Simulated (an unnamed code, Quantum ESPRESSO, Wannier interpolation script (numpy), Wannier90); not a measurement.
# SbAs: spin Hall conductivity from Wannier functions, part 2 of 3

Wanted: a Wannier model of SbAs with spin–orbit coupling and its spin Hall conductivity.

Quantum ESPRESSO and Wannier90; PBE, plane waves, spinors with spin–orbit coupling; Wannier interpolation.

So far. Step 2 (The state with spin–orbit coupling): The run, held to time reversal, converged; its Fermi energy lies at 10.21 eV on this program's zero.

### 7. Check of the interpolation

Level of this step: PBE plane-wave DFT on spinors with spin-orbit coupling, PseudoDojo norm-conserving fully relativistic potentials; Wannier interpolation (Wannier90).

Before any sum the model is held against the path.

Contents of w.win:

```
(the same file with)
geninterp = true
```

Launch:

```console
> OMP_NUM_THREADS=1 postw90.x w > geninterp.out
```

Log:

```text
[excerpt: banners, tables of k-points and intermediate centres left out]
                                    SYSTEM
                                    ------
                              Lattice Vectors (Ang)
                    a_1     2.032714   1.173588   3.716594
                    a_2    -2.032714   1.173588   3.716594
                    a_3     0.000000  -2.347176   3.716594
                   Unit Cell Volume:      53.19715  (Ang^3)
                        Reciprocal-Space Vectors (Ang^-1)
                    b_1     1.545516   0.892304   0.563525
                    b_2    -1.545516   0.892304   0.563525
                    b_3    -0.000000  -1.784608   0.563525
 *----------------------------------------------------------------------------*
 |   Site       Fractional Coordinate          Cartesian Coordinate (Ang)     |
 +----------------------------------------------------------------------------+
 | sb   1   0.22910   0.22910   0.22910   |    0.00000   0.00000   2.55440    |
 | as   1   0.77090   0.77090   0.77090   |   -0.00000   0.00000   8.59536    |
 *----------------------------------------------------------------------------*
 *-------------------------------- POSTW90 -----------------------------------*
 |  Number of Wannier Functions               :                16             |
 |  Number of electrons per state             :                 1             |
 |  Scissor shift applied to conduction bands :             0.000             |
 |  Number of valence bands                   :       not defined             |
 |  Fermi energy (eV)                         :             0.000             |
 |  Output verbosity (1=low, 5=high)          :                 1             |
 |  Timing Level (1=low, 5=high)              :                 1             |
[... cut ...]
 *----------------------------------------------------------------------------*
 *----------------------------------------------------------------------------*
 *------------------------Generic Band Interpolation--------------------------*
 |  Compute Properties at given k-points      :                 T             |
 |  Calculate band gradients                  :                 F             |
 |  Write data into a single file             :                 T             |
 *----------------------------------------------------------------------------*
 *---------------------------------- K-MESH ----------------------------------*
 +----------------------------------------------------------------------------+
 |                    Distance to Nearest-Neighbour Shells                    |
 |                    ------------------------------------                    |
 |          Shell             Distance (Ang^-1)          Multiplicity         |
 |          -----             -----------------          ------------         |
 +----------------------------------------------------------------------------+
 | The b-vectors are chosen automatically                                     |
 | The following shells are used:                       1,  2                 |
 +----------------------------------------------------------------------------+
 |                        Shell   # Nearest-Neighbours                        |
 |                        -----   --------------------                        |
 |                          1               2                                 |
 |                          2               6                                 |
 +----------------------------------------------------------------------------+
 | Completeness relation is fully satisfied [Eq. (B1), PRB 56, 12847 (1997)]  |
 +----------------------------------------------------------------------------+
 |                  b_k Vectors (Ang^-1) and Weights (Ang^2)                  |
 |                  ----------------------------------------                  |
 |            No.         b_k(x)      b_k(y)      b_k(z)        w_b           |
 |            ---        --------------------------------     --------        |
 +----------------------------------------------------------------------------+
 |                           b_k Directions (Ang^-1)                          |
 |                           -----------------------                          |
 |            No.           x           y           z                         |
 |            ---        --------------------------------                     |
 +----------------------------------------------------------------------------+
 Reading restart information from file w.chk :
 written on   at 23:18:05 ... done
 *---------------------------------------------------------------------------*
 |                      Generic Band Interpolation routines                  |
 *---------------------------------------------------------------------------*
 |                                All done.                                  |
 *---------------------------------------------------------------------------*
 *===========================================================================*
 *===========================================================================*
 All done: postw90 exiting
```

Hardware: 1 MPI rank of Arm Neoverse V2, shared host.

Wannier model against the run's bands. The electronic bands at the labelled points (eV, zero at the Fermi level; # counts the bands kept):

| point | #5 | #6 | #7 | #8 | #9 | #10 | #11 | #12 |
| --- | --- | --- | --- | --- | --- | --- | --- | --- |
| Γ | -1.79 | -1.79 | -1.57 | -1.57 | 2.16 | 2.16 | 2.93 | 2.93 |
| halfway | -1.46 | -1.46 | -0.96 | -0.96 | 1.43 | 1.43 | 1.95 | 1.95 |
| T | -1.27 | -1.27 | -0.57 | -0.57 | 0.59 | 0.59 | 0.96 | 0.96 |
| halfway | -3.34 | -3.23 | -0.27 | -0.19 | 0.66 | 0.72 | 3.66 | 3.83 |
| H2 | -4.82 | -4.73 | -1.03 | -1.02 | 1.06 | 1.08 | 5.21 | 5.30 |
| halfway | -3.26 | -3.10 | -3.02 | -2.83 | 2.85 | 2.88 | 3.18 | 3.31 |
| H0 | -4.82 | -4.73 | -1.03 | -1.02 | 1.06 | 1.08 | 5.21 | 5.31 |
| halfway | -2.80 | -2.68 | -1.95 | -1.85 | 0.54 | 0.59 | 2.94 | 3.05 |
| L | -2.22 | -2.22 | -0.42 | -0.42 | -0.11 | -0.11 | 0.55 | 0.55 |
| halfway | -2.02 | -2.00 | -1.30 | -1.20 | 1.20 | 1.29 | 1.85 | 1.93 |
| Γ | -1.79 | -1.79 | -1.57 | -1.57 | 2.16 | 2.16 | 2.93 | 2.93 |

The same for DFT:

| point | #5 | #6 | #7 | #8 | #9 | #10 | #11 | #12 |
| --- | --- | --- | --- | --- | --- | --- | --- | --- |
| Γ | -1.79 | -1.79 | -1.57 | -1.57 | 1.87 | 1.87 | 2.78 | 2.78 |
| T | -1.27 | -1.27 | -0.57 | -0.57 | 0.59 | 0.59 | 0.96 | 0.96 |
| H2 | -4.82 | -4.74 | -1.02 | -1.01 | 1.06 | 1.08 | 4.72 | 4.83 |
| H0 | -4.82 | -4.74 | -1.02 | -1.01 | 1.06 | 1.08 | 4.72 | 4.83 |
| L | -2.22 | -2.22 | -0.42 | -0.42 | -0.11 | -0.11 | 0.55 | 0.55 |
| Γ | -1.79 | -1.79 | -1.57 | -1.57 | 1.87 | 1.87 | 2.78 | 2.78 |

Numbers from this step:

```yaml
miss_along_the_path_near_the_fermi_energy_r_m_s: 0.0278 eV
miss_along_the_path_near_the_fermi_energy_largest: 0.1382 eV
```

### 8. Berry-phase sums

The spin Berry curvature peaks sharply where spin–orbit coupling splits states near the Fermi energy, so the sum is repeated on finer meshes, and a temperature smooths the occupation step.

A script takes Wannier90's subspace and gauge as they are, with no iterations of its own, and reads the exact spin matrices. Pairs of states closer than 0.02 eV are damped in the spin and orbital sums (the key broadening serves the optics alone). Meshes are rounded to multiples of the Wannier mesh, and the results are averaged over the point group, which imposes its zeros and equalities. 

Contents of berry.in:

```
seed = w
model = wannier90
reduce_mesh = true
fermi_energy = 10.21200
temperature = 100
threads = 2
electrons = 10
meshes = 28 28 28  64 64 64  92 92 92
outer_window = -3.51 18.27
frozen_window = -3.51 11.31
broadening = 0.2
plane = -0.5 -0.5 -0.0  1 0 0  0 1 0
plane_points = 61
node_window = 0.2
node_mesh = 14
```

Launch:

```console
> python berry.py berry.in
```

Log:

```text
Wannier interpolation of Berry-phase quantities

 bands 26, functions 16, k-points 64 (4 4 4), neighbours 8
 states in the outer window: 18 to 24; frozen: 10 to 14
 subspace: Omega_I = 22.2780 A^2 [...]; least singular value of the projections 5.96e-01; [...]; share on the trial orbitals 0.9907
 total spread 32.7796 A^2
   n      centre (A)                     spread (A^2)
   1    0.0000    0.0000    2.5437     1.5322
   2    0.0000    0.0000    2.5437     1.5322
   3    0.0000    0.0000    2.5540     2.4740
   4    0.0000    0.0000    2.5540     2.4740
   5    0.0000   -0.0713    2.6284     2.5010
   6    0.0000   -0.0713    2.6284     2.5010
[...]
sums are averaged over 12 operations of the point group (6 with time reversal)
 Fermi level of the model for 10 electrons at 100 K: 10.2904 eV (+78 meV from the typed one)
 model ready after 4 s

 anomalous Hall conductivity at the Fermi level (S/cm)
   mesh            T = 0: yz          zx          xy    |  T: yz          zx          xy       seconds   points summed
   28   28   28          0.0         0.0         0.0  |         0.0         0.0         0.0       5.9     21952
   64   64   64          0.0         0.0         0.0  |         0.0         0.0         0.0       7.1     26688
   92   92   92          0.0         0.0         0.0  |         0.0         0.0         0.0      19.6     73984
 mesh 28 28 28: spin Hall z:xy x:yz y:zx     688.6     227.5     130.3; orbital    -297.6    -637.5      77.2; Nernst   0.000   0.000   0.000
 mesh 64 64 64: spin Hall z:xy x:yz y:zx     657.6     264.3      94.1; orbital    -291.4    -639.5      84.3; Nernst   0.000   0.000   0.000
 mesh 92 92 92: spin Hall z:xy x:yz y:zx     656.0     270.4     103.6; orbital    -292.3    -639.6      84.1; Nernst   0.000   0.000   0.000
 largest part removed by the averaging on the shifted mesh 28 28 28 (noise of model and mesh): ahc 88, shc 95, ohc 22

 at the Fermi level, T = 100 K: states below 10.000, density of states 0.284 /eV a cell
[...]
plasma energies xx yy zz (eV):    2.477    2.477    2.381
[...]
spin Hall conductivity ((hbar/e) S/cm); rows current, columns field
   x        89.8        0.0        0.0
             0.0      -89.8      270.4
             0.0     -103.6        0.0
   y         0.0      -89.8     -270.4
           -89.8        0.0        0.0
           103.6        0.0        0.0
   z         0.0      656.0        0.0
          -656.0        0.0        0.0
             0.0        0.0        0.0
 orbital (atom-centred) Hall conductivity ((hbar/e) S/cm); rows current, columns field
   x       209.8        0.0        0.0
             0.0     -209.8     -639.6
             0.0      -84.1        0.0
   y         0.0     -209.8      639.6
          -209.8        0.0        0.0
            84.1        0.0        0.0
   z         0.0     -292.3        0.0
           292.3        0.0        0.0
             0.0        0.0        0.0
 Berry curvature dipole D_ab:   0.0000  -0.2043   0.0000   0.2043   0.0000   0.0000   0.0000   0.0000   0.0000

[...]
curvature map on 61 x 61 points: largest |Omega| x y z (A^2)       43.5       37.6       30.1

 touching points of neighbouring bands within 0.2 eV: 24 found (1 s; the search isn't exhaustive)
    k (fractional)              lower band  E-EF (eV)  Chern number
   0.3612   0.2247   0.2247        9       0.081 line or unresolved
   0.2247   0.2247   0.3612        9       0.081 line or unresolved
   0.2247   0.3612   0.2247        9       0.081 line or unresolved
  -0.2089  -0.3219  -0.2089        9      -0.189 line or unresolved
  -0.2089  -0.2089  -0.3219        9      -0.189 line or unresolved
  -0.3219  -0.2089  -0.2089        9      -0.189 line or unresolved
   0.0943   0.0943   0.4170       11      -0.028 line or unresolved
   0.0943   0.4170   0.0943       11      -0.028 line or unresolved
   0.4170   0.0943   0.0943       11      -0.028 line or unresolved
  -0.1162  -0.1162  -0.3992       11       0.056 line or unresolved
  -0.1162  -0.3992  -0.1162       11       0.056 line or unresolved
  -0.3992  -0.1162  -0.1162       11       0.056 line or unresolved
  -0.0871  -0.0416  -0.4873       11      -0.015 line or unresolved
  -0.0416  -0.0871  -0.4873       11      -0.015 line or unresolved
  -0.0871  -0.4873  -0.0416       11      -0.015 line or unresolved
  -0.4873  -0.0871  -0.0416       11      -0.015 line or unresolved
  -0.4873  -0.0416  -0.0871       11      -0.015 line or unresolved
  -0.0416  -0.4873  -0.0871       11      -0.015 line or unresolved
   0.0871   0.0416   0.4873       11      -0.015 line or unresolved
   0.4873   0.0871   0.0416       11      -0.015 line or unresolved
   0.0871   0.4873   0.0416       11      -0.015 line or unresolved
   0.0416   0.0871   0.4873       11      -0.015 line or unresolved
   0.0416   0.4873   0.0871       11      -0.015 line or unresolved
   0.4873   0.0416   0.0871       11      -0.015 line or unresolved

 done after 38 s
```

It took 39 s on 2 threads; peak memory 0.13 GiB; 75 s of CPU time.

Counting electrons on the dense mesh moves the Fermi energy by +78 meV from the typed one; the mesh and smearing of the self-consistent run and the miss of the model all enter. All sums of the script use the moved value.

The model follows the run's bands within 1.1 eV of the Fermi energy to 28 meV r.m.s. and 138 meV at worst, inside the 50 and 400 meV that were set as limits.

On the meshes from coarse to fine the spin Hall component z:xy at 100 K reads 689, 658 and 656 (hbar/e) S/cm. The last step changes it by under 1 %, so at the Fermi energy the sum has settled for this model.

T = 100 K, mesh [92, 92, 92]; the frozen window ends at +1.1 eV, and values beyond are untested. Table of spin Hall conductivity by shift of the Fermi energy, zero at the neutral filling; values in (hbar/e) S/cm:

| shift of the Fermi energy (eV) | z:xy | x:yz | y:zx |
| --- | --- | --- | --- |
| -1.50 | 111 | 89.6 | -33.7 |
| -1.35 | 15.2 | 46.5 | -6.7 |
| -1.20 | 74.5 | 17 | 62.3 |
| -1.05 | 105 | 5.1 | 23.2 |
| -0.95 | 122 | 5.6 | -1.7 |
| -0.80 | 155 | 18.5 | -34 |
| -0.65 | 148 | 47.2 | -42.8 |
| -0.50 | 157 | 130 | -12.1 |
| -0.35 | 150 | 110 | 10.1 |
| -0.20 | 232 | 228 | 81.2 |
| -0.05 | 475 | 237 | 94.8 |
| 0.00 | 656 | 270 | 104 |
| 0.05 | 846 | 324 | 89.2 |
| 0.20 | 1080 | 486 | 180 |
| 0.35 | 792 | 370 | -32.4 |
| 0.50 | 586 | 313 | -186 |
| 0.65 | 513 | 300 | -280 |
| 0.80 | 676 | 343 | -226 |
| 0.95 | 503 | 342 | -91.4 |
| 1.05 | 409 | 344 | 21.8 |
| 1.20 | 185 | 367 | 150 |
| 1.35 | -124 | 338 | 140 |
| 1.50 | -318 | 293 | 114 |

The orbital current is built from atom-centred L of all projected shells; its size, and at times its sign, hang on that choice and on the model.

T = 100 K, mesh [92, 92, 92]; the frozen window ends at +1.1 eV, and values beyond are untested. Orbital Hall conductivity against shift of the Fermi energy, zero at the neutral filling; values in (hbar/e) S/cm:

| shift of the Fermi energy (eV) | z:xy | x:yz | y:zx |
| --- | --- | --- | --- |
| -1.50 | -977 | 59.4 | -1143 |
| -1.40 | -1137 | 45.2 | -1108 |
| -1.35 | -1133 | 34.2 | -1050 |
| -1.25 | -1086 | 3.9 | -925 |
| -1.20 | -1054 | -26.4 | -886 |
| -1.10 | -1010 | -72.6 | -800 |
| -1.00 | -969 | -119 | -707 |
| -0.95 | -950 | -143 | -663 |
| -0.85 | -909 | -191 | -571 |
| -0.75 | -862 | -240 | -481 |
| -0.70 | -838 | -266 | -436 |
| -0.60 | -774 | -318 | -343 |
| -0.55 | -743 | -345 | -299 |
| -0.45 | -682 | -395 | -211 |
| -0.35 | -628 | -448 | -120 |
| -0.30 | -590 | -490 | -91.2 |
| -0.20 | -488 | -594 | -58.7 |
| -0.10 | -368 | -645 | 12.3 |
| -0.05 | -325 | -648 | 48.7 |
| 0.00 | -292 | -640 | 84.1 |
| 0.05 | -257 | -604 | 134 |
| 0.10 | -227 | -559 | 184 |
| 0.20 | -196 | -276 | 272 |
| 0.30 | -137 | -154 | 377 |
| 0.35 | -96.6 | -89.8 | 443 |
| 0.45 | 9.2 | 39.7 | 599 |
| 0.55 | 168 | 176 | 795 |
| 0.60 | 232 | 249 | 898 |
| 0.70 | 390 | 412 | 1138 |
| 0.75 | 512 | 503 | 1280 |
| 0.85 | 830 | 687 | 1592 |
| 0.95 | 909 | 882 | 1810 |
| 1.00 | 910 | 984 | 1893 |
| 1.10 | 916 | 1167 | 2032 |
| 1.20 | 937 | 1350 | 2118 |
| 1.25 | 941 | 1437 | 2121 |
| 1.35 | 928 | 1587 | 2057 |
| 1.40 | 920 | 1650 | 2002 |
| 1.50 | 890 | 1750 | 1925 |

Sign(Ω) log10(1 + |Ω|/Å²), Ω along y of the filled states over k along [1.0, 0.0, 0.0] and k along [0.0, 1.0, 0.0].

Ten even steps from '_' (-1.26) to '@' (1.26), each cell a mean:
```
========================----%%##@@##**++++++++++++++++++++==
========================::##@@@@@@##**++++++++++++++++++====
======================--..--++%%@@##****++++++++++++++======
==================++==::..::**##%%##****++++++++++==========
================++==--::--++########****++++++++============
============++++==--::==**####********++++++================
==========++====----==**######********++++==================
============--::--++########******++++++====================
--==----::..::==**########******++++======------------------
..++::....--++**########******++++======------::::....__....
**@@%%==++**########********++++====----------::::....____::
##@@@@%%%%####**********++++====--------::::::::--==++..__--
%%%%@@%%%%####******++++++====------::::::::--==**%%%%##==%%
******************++++++====------::::::::--++##%%##****++**
++++++++++++++++++++======------::::::::==**##**++++++++++++
++++++++++++++++++====--------::::::--++****++++==++++++++++
++++++++++++++++======--------::::--++##**++====++++++++++++
++++++++++++========----::::::::==**##**++==++++++++++++++++
++++++++++==========----::..::--##%%##++==++++++++++++++++++
++++++==============----::__..==**%%**++++++++++++++++++++++
++++==================--::______::##++++++++++++++++++++++++
++====================--::__::..****++++++++++++++++++++++++
```
Columns: k along [1.0, 0.0, 0.0] from -0.5 to 0.5; rows upwards: k along [0.0, 1.0, 0.0] from -0.5 to 0.5.

Touching points found near the Fermi energy:

| k1 | k2 | k3 | lower band of the model | E - EF (eV) | Chern number (0: line or unresolved) |
| --- | --- | --- | --- | --- | --- |
| 0.3612 | 0.2247 | 0.2247 | 9 | 0.081 | 0 |
| 0.2247 | 0.2247 | 0.3612 | 9 | 0.081 | 0 |
| 0.2247 | 0.3612 | 0.2247 | 9 | 0.081 | 0 |
| -0.2089 | -0.3219 | -0.2089 | 9 | -0.189 | 0 |
| -0.2089 | -0.2089 | -0.3219 | 9 | -0.189 | 0 |
| -0.3219 | -0.2089 | -0.2089 | 9 | -0.189 | 0 |
| 0.0943 | 0.0943 | 0.417 | 11 | -0.028 | 0 |
| 0.0943 | 0.417 | 0.0943 | 11 | -0.028 | 0 |
| 0.417 | 0.0943 | 0.0943 | 11 | -0.028 | 0 |
| -0.1162 | -0.1162 | -0.3992 | 11 | 0.056 | 0 |
| -0.1162 | -0.3992 | -0.1162 | 11 | 0.056 | 0 |
| -0.3992 | -0.1162 | -0.1162 | 11 | 0.056 | 0 |
| -0.0871 | -0.0416 | -0.4873 | 11 | -0.015 | 0 |
| -0.0416 | -0.0871 | -0.4873 | 11 | -0.015 | 0 |
| -0.0871 | -0.4873 | -0.0416 | 11 | -0.015 | 0 |
| -0.4873 | -0.0871 | -0.0416 | 11 | -0.015 | 0 |
| -0.4873 | -0.0416 | -0.0871 | 11 | -0.015 | 0 |
| -0.0416 | -0.4873 | -0.0871 | 11 | -0.015 | 0 |
| 0.0871 | 0.0416 | 0.4873 | 11 | -0.015 | 0 |
| 0.4873 | 0.0871 | 0.0416 | 11 | -0.015 | 0 |
| 0.0871 | 0.4873 | 0.0416 | 11 | -0.015 | 0 |
| 0.0416 | 0.0871 | 0.4873 | 11 | -0.015 | 0 |
| 0.0416 | 0.4873 | 0.0871 | 11 | -0.015 | 0 |
| 0.4873 | 0.0416 | 0.0871 | 11 | -0.015 | 0 |

[end of part 2 of 3]

[Logs and program files are shortened in this print: banners, set-up blocks, solver, clock and traceback lines can be left out without a mark of their own.]

[Logs are printed without paths, hosts, clocks, repeated set-up lines and the standing remarks that a program may print on its own settings, such as how far it seeks lower states.]

[Hosts, paths, dates, database ids (printed as entryN), source tags and the programs' standing remarks are cut or masked in the printed files.]

[Where a cell is said to come from a database of computed structures, the database is the Materials Project.]

[Lattice constants of own cells that a recipe calls measured were typed without a cited source.]

[This study's Quantum ESPRESSO runs used version 7.5.]
